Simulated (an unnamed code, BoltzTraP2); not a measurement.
# Carriers in WN2, part 4 of 4

How do electrons and holes move in WN2? Find the band edges, their curvature and the transport coefficients against doping.

unnamed code; DFT LDA, scalar-relativistic, plane waves, PAW.

So far. Step 9 (Effective masses): The refined gap is 1.225 eV, 34 meV under the value on the ground-state mesh, which misses an extremum. Spin–orbit coupling is left out, and with these heavy atoms it can move the edges and change the masses. Step 10 (Transport from the interpolated bands): The thermal density-of-states mass of electrons, 2.6 mₑ, agrees with 2.4 mₑ from the curvature and the valley count.

### Step 11. The same bands in BoltzTraP2

A public code on the same bands checks the own sums.

This step: DFT LDA, scalar-relativistic, plane waves, PAW; rigid bands, constant relaxation time (BoltzTraP2 26.3.1).

Run with:

```sh
$ btp2 -vv -n 2 interpolate -m 10 -e -0.1 -E 0.1 boltztrap.boltztrap
$ btp2 -vv -n 2 integrate interpolation.bt2 200:900:200
```

Numbers of over 12 decimals in the logs are rounded to 6 here.

The program printed:

```text
[... loader messages cut ...]
INFO    │ successfully loaded a VASP calculation
INFO    │ Fermi energy: 0.690752
INFO    │ Number of independent second-order linear response tensors: 2
INFO    │ Nvalence (before BANDANA) = 24.0
INFO    │ BANDANA output
INFO    │ 10 0.501265 0.617478 True
INFO    │ 11 0.542491 0.667621 True
INFO    │ 12 0.713887 0.814904 True
INFO    │ 13 0.713972 0.849513 True
INFO    │ 14 0.790724 0.881858 True
INFO    │ Nvalence (after BANDANA chops off low and high lying bands) = 4.0
INFO    │ there are 488 irreducible k points in the input
INFO    │ 4880 irreducible k points have been requested
INFO    │ 24 unique rotations
INFO    │ 117120 total k points in the sphere
INFO    │ 5523 irreducible k points have been generated
INFO    │ the interpolation took 2.08 s
INFO    │ about to save the results to <dir>
INFO    │ saving the results took 0.181 s
INFO    │ successfully loaded a BT2 calculation
INFO    │ Fermi energy: 0.690752
INFO    │ sucessfully loaded interpolation.bt2
INFO    │ rebuilding the bands took 1.15 s
INFO    │ computing the DOS took 0.6 s
INFO    │ smoothing the DOS took 0.00115 s
INFO    │ Temperatures: [200. 400. 600. 800.]
INFO    │ Fermi level from DFT: 0.690752
INFO    │ Refined Fermi level: 0.690164
INFO    │ Intrinsic chemical potential for each T: [0.69016374 0.69016374 0.69016374 0.69016374]
INFO    │ Chemical potentials: [0.52471833 0.52503497 0.52535161 ... 0.85909221 0.85940885 0.8597255 ]
INFO    │ computing the FD moments took 0.464 s
INFO    │ trace output file: interpolation.trace
INFO    │ conductivity/seebeck output file: interpolation.condtens
INFO    │ Hall coefficient output file: interpolation.halltens
INFO    │ JSON output file: interpolation.btj
```

It took 8.1 s on 2 threads of Arm Neoverse V2, shared host; peak memory 0.63 GiB.

Resolved: 1.6 or more steps of the interpolation mesh to the thermal or Fermi wavevector, and some 400 points in the thermal shell; interpolated between the rows of .condtens and .halltens to the stated doping; y agrees with x. Transport, by row, the first 40 of 48 rows:

| T (K) | doping (cm^-3, + holes) | mu - E_VBM (eV) | S x (uV/K) | S z (uV/K) | sigma/tau x (1/(Ω m s)) | sigma/tau z (1/(Ω m s)) | kappa_e/tau x (W/(m K s)) | kappa_e/tau z (W/(m K s)) | R_H xyz, B along z (cm³/C) | resolved by the mesh |
| --- | --- | --- | --- | --- | --- | --- | --- | --- | --- | --- |
| 200 | -1.00e21 | 1.341 | -63.8 | -74.4 | 4.57e19 | 3.90e19 | 2.08e14 | 1.79e14 | -0.00734 | no |
| 200 | -3.00e20 | 1.28 | -114.8 | -151.1 | 1.56e19 | 1.06e19 | 6.66e13 | 4.33e13 | -0.0225 | no |
| 200 | -1.00e20 | 1.247 | -184.2 | -235.3 | 5.69e18 | 3.04e18 | 2.26e13 | 1.33e13 | -0.0627 | no |
| 200 | -3.00e19 | 1.22 | -277 | -333.6 | 1.76e18 | 8.32e17 | 6.74e12 | 3.82e12 | -0.203 | no |
| 200 | -1.00e19 | 1.199 | -368.3 | -426.7 | 5.92e17 | 2.68e17 | 2.24e12 | 1.25e12 | -0.605 | no |
| 200 | -1.00e18 | 1.158 | -565 | -624.4 | 5.93e16 | 2.63e16 | 2.24e11 | 1.23e11 | -6.03 | no |
| 200 | 1.00e18 | 0.0337 | 404.9 | 392.7 | 5.36e16 | 8.14e16 | 2.06e11 | 3.38e11 | 6.64 | no |
| 200 | 1.00e19 | -0.014 | 210.7 | 206.7 | 5.80e17 | 8.50e17 | 2.17e12 | 3.17e12 | 0.612 | no |
| 200 | 3.00e19 | -0.0471 | 126.3 | 123.7 | 1.79e18 | 2.54e18 | 7.02e12 | 1.06e13 | 0.198 | no |
| 200 | 1.00e20 | -0.1109 | 58.3 | 51.5 | 5.52e18 | 8.02e18 | 2.58e13 | 3.62e13 | 0.0633 | no |
| 200 | 3.00e20 | -0.229 | 32.6 | 33.4 | 1.65e19 | 2.19e19 | 7.19e13 | 1.08e14 | 0.0199 | no |
| 200 | 1.00e21 | -0.4706 | 15.3 | 19 | 4.27e19 | 5.94e19 | 2.28e14 | 2.98e14 | 0.00642 | yes |
| 400 | -1.00e21 | 1.331 | -119.6 | -128.6 | 4.48e19 | 3.88e19 | 3.80e14 | 3.09e14 | -0.0073 | yes |
| 400 | -3.00e20 | 1.259 | -196.2 | -221.3 | 1.45e19 | 1.11e19 | 1.17e14 | 8.41e13 | -0.0235 | yes |
| 400 | -1.00e20 | 1.211 | -279.9 | -313.7 | 5.02e18 | 3.55e18 | 3.92e13 | 2.67e13 | -0.0686 | yes |
| 400 | -3.00e19 | 1.166 | -379.3 | -416.7 | 1.53e18 | 1.04e18 | 1.18e13 | 7.87e12 | -0.226 | yes |
| 400 | -1.00e19 | 1.127 | -472.6 | -511.2 | 5.12e17 | 3.45e17 | 3.93e12 | 2.61e12 | -0.675 | yes |
| 400 | -1.00e18 | 1.047 | -670.4 | -709.5 | 5.14e16 | 3.44e16 | 3.92e11 | 2.59e11 | -6.74 | yes |
| 400 | 1.00e18 | 0.1051 | 484.2 | 480.9 | 5.69e16 | 8.24e16 | 4.04e11 | 5.88e11 | 6.19 | yes |
| 400 | 1.00e19 | 0.0208 | 287.6 | 285.3 | 5.72e17 | 8.24e17 | 4.13e12 | 5.95e12 | 0.614 | yes |
| 400 | 3.00e19 | -0.0275 | 197.7 | 196.2 | 1.72e18 | 2.45e18 | 1.29e13 | 1.84e13 | 0.204 | yes |
| 400 | 1.00e20 | -0.1029 | 113.6 | 111.8 | 5.51e18 | 7.82e18 | 4.67e13 | 6.58e13 | 0.0626 | no |
| 400 | 3.00e20 | -0.2241 | 61.5 | 60 | 1.58e19 | 2.19e19 | 1.41e14 | 1.98e14 | 0.0207 | yes |
| 400 | 1.00e21 | -0.4674 | 28.9 | 29.1 | 4.40e19 | 5.98e19 | 4.23e14 | 5.75e14 | 0.00618 | yes |
| 600 | -1.00e21 | 1.314 | -161.2 | -167.7 | 4.37e19 | 3.80e19 | 5.19e14 | 4.17e14 | -0.00713 | yes |
| 600 | -3.00e20 | 1.227 | -249.5 | -265.3 | 1.37e19 | 1.12e19 | 1.58e14 | 1.19e14 | -0.0236 | yes |
| 600 | -1.00e20 | 1.162 | -338.4 | -358.6 | 4.67e18 | 3.69e18 | 5.30e13 | 3.88e13 | -0.0703 | yes |
| 600 | -3.00e19 | 1.097 | -440 | -461.9 | 1.41e18 | 1.10e18 | 1.59e13 | 1.15e13 | -0.233 | yes |
| 600 | -1.00e19 | 1.04 | -534 | -556.4 | 4.72e17 | 3.66e17 | 5.31e12 | 3.83e12 | -0.699 | yes |
| 600 | -1.00e18 | 0.9202 | -732.1 | -754.7 | 4.73e16 | 3.66e16 | 5.29e11 | 3.81e11 | -6.99 | yes |
| 600 | 1.00e18 | 0.1909 | 534.8 | 532.2 | 5.59e16 | 7.98e16 | 6.03e11 | 8.51e11 | 6.19 | yes |
| 600 | 1.00e19 | 0.0679 | 337.8 | 335.4 | 5.58e17 | 7.96e17 | 6.10e12 | 8.59e12 | 0.619 | yes |
| 600 | 3.00e19 | 0.0028 | 246.4 | 244.3 | 1.66e18 | 2.37e18 | 1.87e13 | 2.62e13 | 0.207 | yes |
| 600 | 1.00e20 | -0.0877 | 155.1 | 152.9 | 5.42e18 | 7.64e18 | 6.49e13 | 9.05e13 | 0.0625 | yes |
| 600 | 3.00e20 | -0.2159 | 89 | 87.1 | 1.54e19 | 2.14e19 | 1.99e14 | 2.76e14 | 0.0208 | yes |
| 600 | 1.00e21 | -0.4622 | 43.1 | 43.2 | 4.36e19 | 5.93e19 | 6.11e14 | 8.42e14 | 0.00619 | yes |
| 800 | -1.00e21 | 1.29 | -193.3 | -196.6 | 4.24e19 | 3.68e19 | 6.31e14 | 5.01e14 | -0.0069 | yes |
| 800 | -3.00e20 | 1.186 | -287.3 | -296.3 | 1.31e19 | 1.10e19 | 1.92e14 | 1.47e14 | -0.0232 | yes |
| 800 | -1.00e20 | 1.104 | -378.7 | -390 | 4.44e18 | 3.67e18 | 6.42e13 | 4.83e13 | -0.0697 | yes |
| 800 | -3.00e19 | 1.019 | -481.2 | -493.4 | 1.34e18 | 1.10e18 | 1.93e13 | 1.44e13 | -0.232 | yes |

Where its mesh resolves the carriers it lies within 1 µV/K of the own sums, in the mean over directions.

### Step 12. Summary of results

```
gap                                                      : 1.225 eV, indirect
valence-band maximum                                     : H
conduction-band minimum                                  : k = (0.27, 0.27, -0.5)
electron masses (mₑ)                                     : 0.285, 0.677, 2
electron valleys                                         : 6
hole masses (mₑ)                                         : 0.321, 0.489, 0.489
hole valleys                                             : 2
Seebeck coefficient at 300 K, n-type 1e19 cm⁻³ (x, y, z) : -427, -427, -479 µV/K
Seebeck coefficient at 300 K, p-type 1e19 cm⁻³ (x, y, z) : 251, 251, 248 µV/K
```

WN2 has an indirect gap of 1.23 eV at this level, from H to k = (0.27, 0.27, -0.5), with conductivity masses of 0.55 mₑ (from the curvature) for electrons and 0.42 mₑ for holes. The conduction valley is strongly anisotropic: its heaviest mass is 7.0 times its lightest. A second conduction valley lies only 0.036 eV higher, within a few kT at 300 K, so it holds a share of the electrons that grows with its mass, and the mass of the lowest valley alone does not describe them. At 1e20 cm⁻³ and 300 K the power factor over τ is larger for electrons, by a factor of 5.7; equal relaxation times are assumed, which favours heavy bands. At low doping and high temperature, carriers excited across this gap cut the Seebeck coefficient and raise the Lorenz number. BoltzTraP2 and the finer own interpolation differ by 0 µV/K in the median over 12 shared points, 0 at most. Between 1e17 and 1e18 cm⁻³ the Seebeck coefficient of holes falls by 198 µV/K, the (k/e) ln 10 = 198 µV/K a decade of a non-degenerate gas. The Lorenz number goes from 1.84 there (1.86 for one parabolic band at constant τ) to 2.41 at 1e21 cm⁻³, near the degenerate limit of 2.44, in 1e-8 V²/K². The order of the valleys is fragile: by their volume potentials in LDA the Γ valley drops below the k = (0.27, 0.27, -0.5) valley at a volume change of about -1.1 %. Semilocal functionals usually give gaps that are too small, and light masses that are too light along with them. Spin–orbit coupling is left out, which can shift and split bands of the heavier elements.

[Launcher and loader lines and one remark on files are left out of these logs.]

[Logs are printed without paths, hosts, clocks, repeated set-up lines and the standing remarks that a program may print on its own settings, such as how far it seeks lower states.]

[Hosts, paths, dates, database ids (printed as entryN), source tags and the programs' standing remarks are cut or masked in the printed files.]
